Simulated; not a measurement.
## SiC (P6_3mc): C_i (4-fold void), q = −2

Wanted: the geometry of C_i (4-fold void) at charge −2 in SiC (P6_3mc), and the states that it brings. We take a cell of 108 host atoms with 1 C put in.

Main program and level: unnamed code; plane-wave PAW DFT, r2SCAN; relaxation and single points of a defect supercell at fixed charge in a uniform background.

### Step 1. The structure

The cell holds 109 atoms: 54 Si and 55 C. Its edges and angles: a = 9.236 Å, b = 9.236 Å, c = 15.108 Å, α = 90.0°, β = 90.0°, γ = 120.0°. It derives from SiC (space group P6_3mc). Nearest the centre at fractional (0.667, 0.667, 0.125): C109 at 0.00 Å, Si100 at 1.89 Å, Si88 at 1.89 Å, Si52 at 1.89 Å, Si102 at 1.89 Å, C108 at 2.18 Å, C96 at 2.18 Å, C60 at 2.18 Å. The cell carries charge −2.

Screening for the image-charge correction: ε∞ = (7.09, 7.09, 7.35), ε0 = (10.43, 10.43, 10.95), computed on the host (DFPT, PBEsol, on the r2SCAN cell), and a cell off the functional's own equilibrium shifts the ionic part.

The cell's shortest repeat is 9.2 Å.

The run is spin-polarised, with the moment locked to 2 μB.

### Step 2. Relaxing the atoms, r2SCAN

Each atom starts 0.05 Å or so off its site in a random direction: a symmetric start keeps its symmetry, and would miss off-centre moves and Jahn–Teller distortions. Forces are taken at one point at (¼, ¼, ¼). The cell holds 2 electrons more than the neutral one, with a uniform background that keeps it neutral on the whole. The moment is locked at 2 μB to get this spin state; other moments, where tried, are runs of their own.

File qm2_M2.relax/input.yaml:

```yaml
crystal:
  lattice:
    - [9.23599493, 0.0, 0.0]
    - [-4.61799746, 7.99860624, 0.0]
    - [0.0, 0.0, 15.1078644]
  atoms:
    - { symbol: Si, position: [0.11111111, 0.22222222, 0.8329854] }
    - { symbol: Si, position: [0.22222222, 0.11111111, 0.3329854] }
[... 1 atom line left out ...]
    - { symbol: Si, position: [0.11111111, 0.22222222, 0.16650102] }
[... 1 atom line left out ...]
    - { symbol: Si, position: [0.0, 0.0, 0.99972248] }
[... 3 atom lines left out ...]
    - { symbol: C, position: [0.22222222, 0.11111111, 0.20799668] }
[... 1 atom line left out ...]
    - { symbol: C, position: [0.11111111, 0.22222222, 0.04152848] }
[... 1 atom line left out ...]
    - { symbol: Si, position: [0.22222222, 0.44444444, 0.3329854] }
[... 1 atom line left out ...]
    - { symbol: Si, position: [0.11111111, 0.55555556, 0.16650102] }
[... 5 atom lines left out ...]
    - { symbol: C, position: [0.22222222, 0.44444444, 0.20799668] }
[... 1 atom line left out ...]
    - { symbol: C, position: [0.11111111, 0.55555556, 0.04152848] }
[... 3 atom lines left out ...]
    - { symbol: Si, position: [0.11111111, 0.88888889, 0.16650102] }
[... 1 atom line left out ...]
    - { symbol: Si, position: [0.0, 0.66666667, 0.99972248] }
[... 3 atom lines left out ...]
    - { symbol: C, position: [0.22222222, 0.77777778, 0.20799668] }
[... 1 atom line left out ...]
    - { symbol: C, position: [0.11111111, 0.88888889, 0.04152848] }
[... 3 atom lines left out ...]
    - { symbol: Si, position: [0.44444444, 0.22222222, 0.16650102] }
[... 7 atom lines left out ...]
    - { symbol: C, position: [0.44444444, 0.22222222, 0.04152848] }
    - { symbol: Si, position: [0.44444444, 0.55555556, 0.8329854] }
    - { symbol: Si, position: [0.55555556, 0.44444444, 0.3329854] }
[... 1 atom line left out ...]
    - { symbol: Si, position: [0.44444444, 0.55555556, 0.16650102] }
[... 1 atom line left out ...]
    - { symbol: Si, position: [0.33333333, 0.33333333, 0.99972248] }
[... 3 atom lines left out ...]
    - { symbol: C, position: [0.55555556, 0.44444444, 0.20799668] }
[... 1 atom line left out ...]
    - { symbol: C, position: [0.44444444, 0.55555556, 0.04152848] }
[... 1 atom line left out ...]
    - { symbol: Si, position: [0.55555556, 0.77777778, 0.3329854] }
[... 1 atom line left out ...]
    - { symbol: Si, position: [0.44444444, 0.88888889, 0.16650102] }
[... 1 atom line left out ...]
    - { symbol: Si, position: [0.33333333, 0.66666667, 0.99972248] }
[... 3 atom lines left out ...]
    - { symbol: C, position: [0.55555556, 0.77777778, 0.20799668] }
[... 1 atom line left out ...]
    - { symbol: C, position: [0.44444444, 0.88888889, 0.04152848] }
[... 1 atom line left out ...]
    - { symbol: Si, position: [0.88888889, 0.11111111, 0.3329854] }
[... 1 atom line left out ...]
    - { symbol: Si, position: [0.77777778, 0.22222222, 0.16650102] }
[... 1 atom line left out ...]
    - { symbol: Si, position: [0.66666667, 0.0, 0.99972248] }
[... 3 atom lines left out ...]
    - { symbol: C, position: [0.88888889, 0.11111111, 0.20799668] }
[... 1 atom line left out ...]
    - { symbol: C, position: [0.77777778, 0.22222222, 0.04152848] }
    - { symbol: Si, position: [0.77777778, 0.55555556, 0.8329854] }
    - { symbol: Si, position: [0.88888889, 0.44444444, 0.3329854] }
[... 1 atom line left out ...]
    - { symbol: Si, position: [0.77777778, 0.55555556, 0.16650102] }
[... 1 atom line left out ...]
    - { symbol: Si, position: [0.66666667, 0.33333333, 0.99972248] }
[... 3 atom lines left out ...]
    - { symbol: C, position: [0.88888889, 0.44444444, 0.20799668] }
[... 1 atom line left out ...]
    - { symbol: C, position: [0.77777778, 0.55555556, 0.04152848] }
    - { symbol: Si, position: [0.77777778, 0.88888889, 0.8329854] }
    - { symbol: Si, position: [0.88888889, 0.77777778, 0.3329854] }
[... 1 atom line left out ...]
    - { symbol: Si, position: [0.77777778, 0.88888889, 0.16650102] }
[... 1 atom line left out ...]
    - { symbol: Si, position: [0.66666667, 0.66666667, 0.99972248] }
    - { symbol: C, position: [0.66666667, 0.66666667, 0.87436694] }
    - { symbol: C, position: [0.66666667, 0.66666667, 0.37436694] }
[... 1 atom line left out ...]
    - { symbol: C, position: [0.88888889, 0.77777778, 0.20799668] }
[... 1 atom line left out ...]
    - { symbol: C, position: [0.77777778, 0.88888889, 0.04152848] }
    - { symbol: C, position: [0.666667, 0.666667, 0.124613] }
  host:
    repeats: [3, 3, 1]
    atoms:
      - { symbol: Si, position: [0.33333333, 0.66666667, 0.8329854] }
      - { symbol: Si, position: [0.66666667, 0.33333333, 0.3329854] }
      # ... 10 more atoms of the perfect host
total_charge: -2
basis:
  ecutwfc: 500
  xc_grid: 2
hamiltonian:
  xc: r2scan
  pseudopotentials: { kind: paw, paw: { folder: soft_1 } }
kpoints:
  mp_grid: { grid: [1, 1, 1], shift: [0.25, 0.25, 0.25] }
magnetization:
  spin_polarized: true
  initial_magnetization: 2
  spin_locking: { lock_magnetization: hard }
scf:
  occupations: { method: fixed }
  max_iter: 100
output:
  forces: true
  charged_corrections:
    epsilon: [7.09, 7.09, 7.35]
    static_epsilon: [10.43, 10.43, 10.95]
    defect_position: [0.666667, 0.666667, 0.124613]
relax:
  f_tol: 0.02
  max_steps: 80
  random_displacement: { amplitude: 0.05, seed: 22 }
checkpoint:
  write: "../qm2_M2.relax.run"
  compress: false
  write_wavefunctions: true
  write_every: 100000
```

On the command line:

```bash
$ dft run input.yaml --threads 4 --pin off --max-ram 15073MiB --backend cpu --events-out ev --progress --plain --runs-dir out
```

Numbers of over 12 decimals in the logs are rounded to 6 here.

What it wrote:

```text
[... repeated set-up lines and file paths are left out, and long positions are rounded to six places ...]
Warning: This run holds its total moment fixed (magnetization.spin_locking.lock_magnetization: hard) and mixes its density by anderson or broyden (scf.mixing.algorithm, typed or taken by auto). [...]
Engine: dft, aarch64-unknown-linux-gnu
Pseudopotentials: kind: paw
Pseudopotential: Si, paw, valence charge 4, recommended cutoff 500 eV (meta_gga), soft_1/Si.paw
Pseudopotential: C, paw, valence charge 4, recommended cutoff 500 eV (meta_gga), soft_1/C.paw
Functional definition: r2SCAN
  parameter k0 = 0.174
  parameter k1 = 0.065
  parameter a1 = 4.9479
  exchange = r2scan_x(k0 = k0, k1 = k1, a1 = a1)
  correlation = r2scan_c
Crystal: 109 atoms, lattice volume = 1116.095 Å³
Basis set: ecut = 500 eV, 28399 PW (Γ), exchange–correlation on 144×144×240 points (8 copies of the dense FFT grid, shifted against one another)
Bands: 329, of which v1, the nominal top of the filled ones, is band 219 counted from 1 (218 counted from 0)
Symmetry: 1 space group operations
k-points: 1
Non-local potential: Si, projectors of the file, l = 0: 2, l = 1: 2, l = 2: 1
Non-local potential: C, projectors of the file, l = 0: 2, l = 1: 2, l = 2: 1
PAW form: soft (Blöchl's): semilocal exchange-correlation on the pseudo side does not see the compensation charge
PAW frozen core: Si, regenerated for the run's functional (the file was generated under x = pbe(κ = 0.804, μ = 0.219515), c = pbe(β = 0.066725))
PAW frozen core: C, regenerated for the run's functional (the file was generated under x = pbe(κ = 0.804, μ = 0.219515), c = pbe(β = 0.066725))
PAW one-centre angular grid: Si, 302 points (default); XC on 160 Gauss nodes
PAW one-centre angular grid: C, 302 points (default); XC on 219 of its mesh's 2255 points in the sphere
Initial density: superposition of atomic densities (chi_scale 0.1, normalization cell)
Starting moments: Σ|m| = 2 μB on 109 of 109 sites
Initial wavefunctions: pseudopotential atomic-orbital guess
Functional: x = r2scan, c = r2scan; τ floored in thin density (d = 2e-4 eV/Å³)
SCF iter   1: F=—  HF=-48420.384056 eV  |F-HF|=—  |Δ(HF+E_count)|=         —  Δρ=7.27e-2 (↑7.27e-2 ↓7.10e-2)  dr2=2.92e2  dr2_τ=7.67e0  dr2_m=4.88e-1  M=2.000 μB ∫|m|=2.022 μB  β_m=1.20  ethr=3.10e-3  ⟨swp⟩=5.0  Hψ=2254  notcnv=0  defer=212
preconditioner: auto → Resta (q_TF=auto, 2.334 Å⁻¹)  ε∞=3.9  [insulator: Δε(μ)=0.315 eV  Ē_g=13.728 eV  n_scr=244 (ndim 8)  ℏωp=23.3 eV  f_vac=0.000  ε∞_Penn≈3.9]
spin=Collinear: Resta preconditioning applied to the charge; magnetization (m = ρ↑ − ρ↓) channel mixes plain (no charge-response kernel on spin).
SCF iter   2: F=—  HF=-48364.681558 eV  |F-HF|=—  |Δ(HF+E_count)|=    5.57e1  Δρ=4.15e-2 (↑4.15e-2 ↓4.15e-2)  dr2=9.28e1  dr2_τ=3.93e-1  dr2_m=9.02e-3  M=2.000 μB ∫|m|=2.193 μB  β_m=1.20  ethr=3.10e-3  ⟨swp⟩=3.5  Hψ=1136  notcnv=0  defer=215  κ⁻¹=1.0e0(r=1)
SCF iter   3: F=—  HF=-48348.687797 eV  |F-HF|=—  |Δ(HF+E_count)|=    1.60e1  Δρ=1.85e-2 (↑1.85e-2 ↓1.69e-2)  dr2=2.41e1  dr2_τ=7.76e-2  dr2_m=1.58e-1  M=2.000 μB ∫|m|=2.425 μB  β_m=1.20  ethr=3.10e-3  ⟨swp⟩=3.0  Hψ=1124  notcnv=0  defer=215  κ⁻¹=8.6e-2(r=2)
SCF iter   4: F=—  HF=-48348.498221 eV  |F-HF|=—  |Δ(HF+E_count)|=   1.90e-1  Δρ=1.39e-2 (↑1.39e-2 ↓1.37e-2)  dr2=6.33e0  dr2_τ=5.11e-2  dr2_m=1.55e-2  M=2.000 μB ∫|m|=2.321 μB  β_m=1.20  ethr=3.10e-3  ⟨swp⟩=3.0  Hψ=678  notcnv=0  defer=216  κ⁻¹=3.9e-2(r=3)
SCF iter   5: F=—  HF=-48349.037877 eV  |F-HF|=—  |Δ(HF+E_count)|=   5.40e-1  Δρ=8.87e-3 (↑8.87e-3 ↓8.78e-3)  dr2=2.31e0  dr2_τ=1.20e-2  dr2_m=3.59e-3  M=2.000 μB ∫|m|=2.346 μB  β_m=1.20  ethr=1.45e-3  ⟨swp⟩=3.0  Hψ=1014  notcnv=0  defer=215  κ⁻¹=2.4e-3(r=4)
SCF iter   6: F=—  HF=-48349.340031 eV  |F-HF|=—  |Δ(HF+E_count)|=   3.02e-1  Δρ=1.83e-3 (↑1.83e-3 ↓1.51e-3)  dr2=1.30e-1  dr2_τ=8.90e-4  dr2_m=4.57e-3  M=2.000 μB ∫|m|=2.470 μB  β_m=1.20  ethr=5.28e-4  ⟨swp⟩=2.5  Hψ=676  notcnv=0  defer=216  κ⁻¹=2.9e-4(r=5)
SCF iter   7: F=—  HF=-48349.364449 eV  |F-HF|=—  |Δ(HF+E_count)|=   2.44e-2  Δρ=1.32e-3 (↑8.32e-4 ↓1.32e-3)  dr2=2.98e-2  dr2_τ=4.82e-4  dr2_m=3.46e-3  M=2.000 μB ∫|m|=2.672 μB  β_m=1.20  ethr=2.96e-5  ⟨swp⟩=2.5  Hψ=894  notcnv=0  defer=216  κ⁻¹=3.7e-5(r=6)
SCF iter   8: F=—  HF=-48349.379242 eV  |F-HF|=—  |Δ(HF+E_count)|=   1.48e-2  Δρ=1.37e-3 (↑6.29e-4 ↓1.37e-3)  dr2=6.62e-2  dr2_τ=3.83e-4  dr2_m=2.23e-3  M=2.000 μB ∫|m|=2.931 μB  β_m=1.20  ethr=6.81e-6  ⟨swp⟩=3.5  Hψ=902  notcnv=0  defer=216  κ⁻¹=1.1e-5(r=7)
SCF iter   9: F=—  HF=-48349.384501 eV  |F-HF|=—  |Δ(HF+E_count)|=   5.26e-3  Δρ=1.01e-3 (↑5.95e-4 ↓1.01e-3)  dr2=3.59e-2  dr2_τ=1.36e-4  dr2_m=6.36e-4  M=2.000 μB ∫|m|=3.067 μB  β_m=1.20  ethr=6.81e-6  ⟨swp⟩=3.5  Hψ=1013  notcnv=0  defer=216  κ⁻¹=4.3e-6(r=8)
SCF iter  10: F=—  HF=-48349.387341 eV  |F-HF|=—  |Δ(HF+E_count)|=   2.84e-3  Δρ=4.98e-4 (↑3.71e-4 ↓4.98e-4)  dr2=5.58e-3  dr2_τ=1.81e-5  dr2_m=1.77e-4  M=2.000 μB ∫|m|=3.053 μB  β_m=1.20  ethr=6.81e-6  ⟨swp⟩=3.0  Hψ=1011  notcnv=0  defer=216  κ⁻¹=4.1e-6(r=8)
SCF iter  11: F=—  HF=-48349.388277 eV  |F-HF|=—  |Δ(HF+E_count)|=   9.36e-4  Δρ=1.98e-4 (↑1.53e-4 ↓1.98e-4)  dr2=4.12e-3  dr2_τ=2.22e-5  dr2_m=1.03e-4  M=2.000 μB ∫|m|=3.062 μB  β_m=1.20  ethr=1.27e-6  ⟨swp⟩=3.0  Hψ=1023  notcnv=0  defer=216  κ⁻¹=2.0e-5(r=8)
SCF iter  12: F=—  HF=-48349.388284 eV  |F-HF|=—  |Δ(HF+E_count)|=   6.64e-6  Δρ=8.96e-5 (↑8.96e-5 ↓7.43e-5)  dr2=1.87e-4  dr2_τ=2.19e-6  dr2_m=2.37e-5  M=2.000 μB ∫|m|=3.051 μB  β_m=1.20  ethr=9.41e-7  ⟨swp⟩=3.0  Hψ=1004  notcnv=0  defer=216  κ⁻¹=9.2e-5(r=8)
SCF iter  13: F=—  HF=-48349.388403 eV  |F-HF|=—  |Δ(HF+E_count)|=   1.19e-4  Δρ=5.87e-5 (↑4.15e-5 ↓5.87e-5)  dr2=8.97e-5  dr2_τ=5.31e-7  dr2_m=6.88e-6  M=2.000 μB ∫|m|=3.080 μB  β_m=1.20  ethr=4.27e-8  ⟨swp⟩=3.0  Hψ=1055  notcnv=0  defer=216  κ⁻¹=1.9e-5(r=8)
SCF iter  14: F=—  HF=-48349.388436 eV  |F-HF|=—  |Δ(HF+E_count)|=   3.29e-5  Δρ=2.45e-5 (↑2.45e-5 ↓2.02e-5)  dr2=1.38e-5  dr2_τ=1.17e-7  dr2_m=1.02e-6  M=2.000 μB ∫|m|=3.077 μB  β_m=1.20  ethr=2.05e-8  ⟨swp⟩=3.0  Hψ=893  notcnv=0  defer=216  κ⁻¹=5.9e-5(r=8)
SCF iter  15: F=-48349.388445 eV  HF=-48349.388445 eV  |F-HF|=1.52e-7  |Δ(HF+E_count)|=   8.70e-6  Δρ=1.20e-5 (↑1.20e-5 ↓1.16e-5)  dr2=5.36e-6  dr2_τ=3.17e-8  dr2_m=1.68e-7  M=2.000 μB ∫|m|=3.078 μB  ethr=2.28e-9  ⟨swp⟩=4.0  Hψ=1834  notcnv=0
SCF 1 converged in 15 iterations: F = -48349.388445 eV  dr2 = 5.36e-6
  greatest PAW one-centre occupation: 0.791 electrons in one spin orbital (limit 2), on the C atom at site 108 (counted from 0), in its partial waves of l = 0
[...]
SCF iter   3: F=—  HF=-48355.045828 eV  |F-HF|=—  |Δ(HF+E_count)|=   1.34e-4  Δρ=7.44e-5 (↑7.28e-5 ↓7.44e-5)  dr2=1.96e-4  dr2_τ=3.52e-7  dr2_m=6.70e-7  M=2.000 μB ∫|m|=2.203 μB  β_m=1.20  ethr=1.83e-7  ⟨swp⟩=2.5  Hψ=834  notcnv=0  defer=216  κ⁻¹=1.7e-1(r=2)
SCF iter   4: F=—  HF=-48355.045798 eV  |F-HF|=—  |Δ(HF+E_count)|=   2.99e-5  Δρ=2.65e-5 (↑2.65e-5 ↓2.48e-5)  dr2=1.76e-5  dr2_τ=8.59e-8  dr2_m=4.37e-7  M=2.000 μB ∫|m|=2.203 μB  β_m=1.20  ethr=4.47e-8  ⟨swp⟩=2.5  Hψ=887  notcnv=0  defer=211  κ⁻¹=9.3e-3(r=3)
SCF iter   5: F=—  HF=-48355.045351 eV  |F-HF|=—  |Δ(HF+E_count)|=   4.47e-4  Δρ=1.23e-5 (↑1.22e-5 ↓1.23e-5)  dr2=3.65e-6  dr2_τ=1.97e-8  dr2_m=5.73e-8  M=2.000 μB ∫|m|=2.203 μB  β_m=1.20  ethr=4.02e-9  ⟨swp⟩=2.5  Hψ=888  notcnv=0  defer=209  κ⁻¹=2.1e-3(r=4)
SCF iter   6: F=—  HF=-48355.045352 eV  |F-HF|=—  |Δ(HF+E_count)|=   1.06e-6  Δρ=5.93e-6 (↑5.69e-6 ↓5.93e-6)  dr2=7.72e-7  dr2_τ=5.40e-9  dr2_m=2.92e-8  M=2.000 μB ∫|m|=2.203 μB  β_m=1.20  ethr=8.34e-10  ⟨swp⟩=2.0  Hψ=886  notcnv=0  defer=209  κ⁻¹=5.9e-4(r=5)
SCF iter   7: F=—  HF=-48355.045352 eV  |F-HF|=—  |Δ(HF+E_count)|=   3.73e-7  Δρ=2.05e-6 (↑2.05e-6 ↓2.03e-6)  dr2=1.21e-7  dr2_τ=8.46e-10  dr2_m=2.66e-9  M=2.000 μB ∫|m|=2.203 μB  β_m=1.20  ethr=1.76e-10  ⟨swp⟩=3.0  Hψ=889  notcnv=0  defer=209  κ⁻¹=1.0e-4(r=6)
SCF iter   8: F=-48355.045352 eV  HF=-48355.045352 eV  |F-HF|=7.14e-9  |Δ(HF+E_count)|=   5.05e-8  Δρ=8.67e-7 (↑8.67e-7 ↓8.62e-7)  dr2=2.43e-8  dr2_τ=1.48e-10  dr2_m=1.96e-10  M=2.000 μB ∫|m|=2.203 μB  ethr=2.28e-11  ⟨swp⟩=4.0  Hψ=1817  notcnv=0
SCF 19 converged in 8 iterations: F = -48355.045352 eV  dr2 = 2.43e-8
relax step  19: F+E_penalty+E_count = -48355.04535241 eV  Δ(F+E_penalty+E_count) = -1.701e-4 eV  max|allowed force component| = 4.717e-3 eV/Å  Δτ_max = 0.0093 Å  (8 SCF iters, accepted)
NSCF: frozen V_eff on 1 k-points
the band table was solved once a step of the walk had ended and its energy, with any forces and stress, was formed, with the checks that follow a solve (3480 applications of the Hamiltonian). They found nothing against the state; [...]
iter 1 solved again at ethr=5.53e-12 eV; its pass at ethr=3.10e-3 eV (dr2=2.42e-8 eV) is discarded
SCF iter   1: F=—  HF=-48355.045352 eV  |F-HF|=—  |Δ(HF+E_count)|=         —  Δρ=8.67e-7 (↑8.67e-7 ↓8.62e-7)  dr2=2.43e-8  dr2_τ=1.48e-10  dr2_m=1.95e-10  M=2.000 μB ∫|m|=2.203 μB  β_m=1.20  ethr=5.53e-12  ⟨swp⟩=1.0  Hψ=1830  notcnv=0
SCF iter   2: F=-48355.045352 eV  HF=-48355.045352 eV  |F-HF|=5.89e-9  |Δ(HF+E_count)|=   5.09e-9  Δρ=6.31e-7 (↑6.31e-7 ↓6.28e-7)  dr2=1.24e-8  dr2_τ=6.68e-11  dr2_m=1.30e-11  M=2.000 μB ∫|m|=2.203 μB  ethr=5.53e-12  ⟨swp⟩=3.0  Hψ=1112  notcnv=0
SCF 20 converged in 2 iterations: F = -48355.045352 eV  dr2 = 1.24e-8
NSCF: frozen V_eff on 1 k-points
the band table was solved once a step of the walk had ended and its energy, with any forces and stress, was formed, with the checks that follow a solve (2118 applications of the Hamiltonian). They found nothing against the state; [...]
SCF converged after 2 iterations
Stability not checked: this state was not tested for a lower state beside it, because the mixer in use, unlike msr1, does not test its closes by its own steps (another_mixer; see scf.mixing.algorithm and scf.lower_state_search)
Magnetization: 2.0000 μB (220.0000 up, 218.0000 down)
Absolute magnetization: 2.2066 μB (∫|ρ↑−ρ↓|, with the PAW one-centre terms)
Spin contamination: 0.0131 ħ² per cell (⟨S²⟩ above its minimum at these occupations)
Per-site moments (μB) at R_I (Å): [(1.1668346352879056e-5, 0.771194), (6.648370781027536e-5, 0.777689), (0.000253856, 0.774877), [... 106 left out ...]
Free energy (F): -48355.045352 eV
Harris-Foulkes:  -48355.045352 eV  (|F-HF|=5.89e-9)
Internal energy: -48355.045352 eV  (E = F + TS)
E sigma→0 (E₀):  -48355.045352 eV
Fermi energy:    11.450587 (↑ 11.450587, ↓ 11.146726) eV
--- Per-component energies (eV) ---
  E_band       = 1427.500949
  E_kinetic    = 7357.592474
  E_local      = -5252.649569  (includes V_loc(G=0)·N_el)
  E_nonlocal   = 2414.721373
  E_hartree    = 1794.646519
  E_xc         = -5553.491641
  E_vxc        = -6467.850847  (∫ρ·V_xc dr)
  E_paw        = -33578.791650  (= ΣΔE_a)
  E_vpaw       = -515.515276  (= ΣTr[D̂ρ^β])
  E_aug_tail   = 0.000799  (compensation charges beyond the density's cutoff)
  E_vtau       = 301.908894  (kinetic-family band-sum trace: ∫τ·v_τ [+ j·A + Jᵃ·Aᵃ] dr)
  E_ewald      = -15531.583705
  E_core_change = -5.489951  (= ΣΔE_core)
  E_smearing   = -0.000000  (= −TS)
  E_closure    = 0.000000  (closes the sum)
  E_deformation_potential = -36.381886  (in the stress; not in F)
  Σ components = -48355.045352   (vs F -48355.045352, Δ=0.00e0)
--- Forces (eV/Å), atoms counted from 1 ---
  atom   1  Si     0.00085563    -0.00001958    -0.00082303
  atom   2  Si    -0.00077659    -0.00078959    -0.00083496
  [... 49 atoms left out ...]
  atom  52  Si     0.00321289    -0.00128655     0.00380060
  [... 7 atoms left out ...]
  atom  60  C      0.00112363     0.00322076     0.00016188
  [... 9 atoms left out ...]
  atom  70  C     -0.00014205    -0.00152185    -0.00319841
  [... 17 atoms left out ...]
  atom  88  Si    -0.00096332    -0.00355467    -0.00120410
  [... 7 atoms left out ...]
  atom  96  C     -0.00362831     0.00231363     0.00232277
  [... 3 atoms left out ...]
  atom 100  Si    -0.00350509     0.00390434    -0.00502095
  [... 1 atom left out ...]
  atom 102  Si     0.00171618     0.00200720     0.00048022
  [... 3 atoms left out ...]
  atom 106  C      0.00336414     0.00055820     0.00067176
  [... 1 atom left out ...]
  atom 108  C     -0.00150785     0.00084013    -0.00178476
  atom 109  C     -0.00146658     0.00216160     0.00371211
  max |Σ_I F_I| component: 3.14e-2 eV/Å
--- Charged-cell corrections in eV (Makov–Payne, q = -2.000 e, ε = [10.430, 10.430, 10.950]) ---
  F (periodic)     = -48355.045352  (uncorrected; the corrections below are reported, never added to it)
  E_corr1          = +0.666091  (monopole, q²α_M/2ε̄L, of the cell on which ε is isotropic)
  F Makov-Payne    = -48354.379262  (F + E_corr1; no measured alignment; for a localised charge, not one spread in a band: unchecked)
  no potential alignment in this run, which stands beside a crystal: run the host's input off dft write-host-input, and read the two finished runs by dft place-levels (neither reads a slab, a wire or a sheet, whose cell leaves a vacuum)
--- Band table (eV) ---
  k-point 0 ↑: bands = ["-6.5252", "-6.2889", "-6.0303", "-6.0122", [... 321 left out ...] "18.2086", "18.2319", "18.2733", "18.2995"]
  k-point 0 ↓: bands = ["-6.4922", "-6.1571", "-6.0081", "-5.9967", [... 321 left out ...] "18.2233", "18.2509", "18.2913", "18.3173"]
--- Relaxed structure (19 steps of the walk, 15 accepted, 0 SCFs on fresh bases) ---
  F+E_penalty+E_count = -48355.04535241 eV   max|allowed force component| = 4.717e-3 eV/Å
  atoms:
    - { symbol: Si, position: [0.110490, 0.220385, 0.831892] }
    - { symbol: Si, position: [0.223379, 0.113088, 0.332113] }
    [... 49 atoms left out ...]
    - { symbol: Si, position: [0.444758, 0.554038, 0.160974] }
    [... 7 atoms left out ...]
    - { symbol: C, position: [0.420704, 0.542490, 0.031479] }
    [... 9 atoms left out ...]
    - { symbol: C, position: [0.551587, 0.784894, 0.213197] }
    [... 17 atoms left out ...]
    - { symbol: Si, position: [0.779152, 0.567141, 0.166953] }
    [... 7 atoms left out ...]
    - { symbol: C, position: [0.781105, 0.550765, 0.037374] }
    [... 3 atoms left out ...]
    - { symbol: Si, position: [0.785171, 0.885536, 0.167758] }
    [... 1 atom left out ...]
    - { symbol: Si, position: [0.658213, 0.662346, 1.004888] }
    [... 3 atoms left out ...]
    - { symbol: C, position: [0.913699, 0.790419, 0.217078] }
    [... 1 atom left out ...]
    - { symbol: C, position: [0.783360, 0.900486, 0.035816] }
    - { symbol: C, position: [0.660914, 0.673192, 0.128859] }
```

Elapsed: 17 min, on 4 threads of Arm Neoverse V2, shared host; peak memory 5.3 GiB; 68 min of CPU time.

(Continued in part 2 of 2.)

[Logs are printed without paths, hosts, clocks, repeated set-up lines and the standing remarks that a program may print on its own settings, such as how far it seeks lower states.]

[Hosts, paths, dates, database ids (printed as entryN), source tags and the programs' standing remarks are cut or masked in the printed files.]

[A defect's name tells the site on which it was built; relaxed atoms can leave that site.]

[For some hosts the program warned that the k-mesh of the response run may be too coarse for force constants and the static dielectric constant; such warnings are not shown here.]
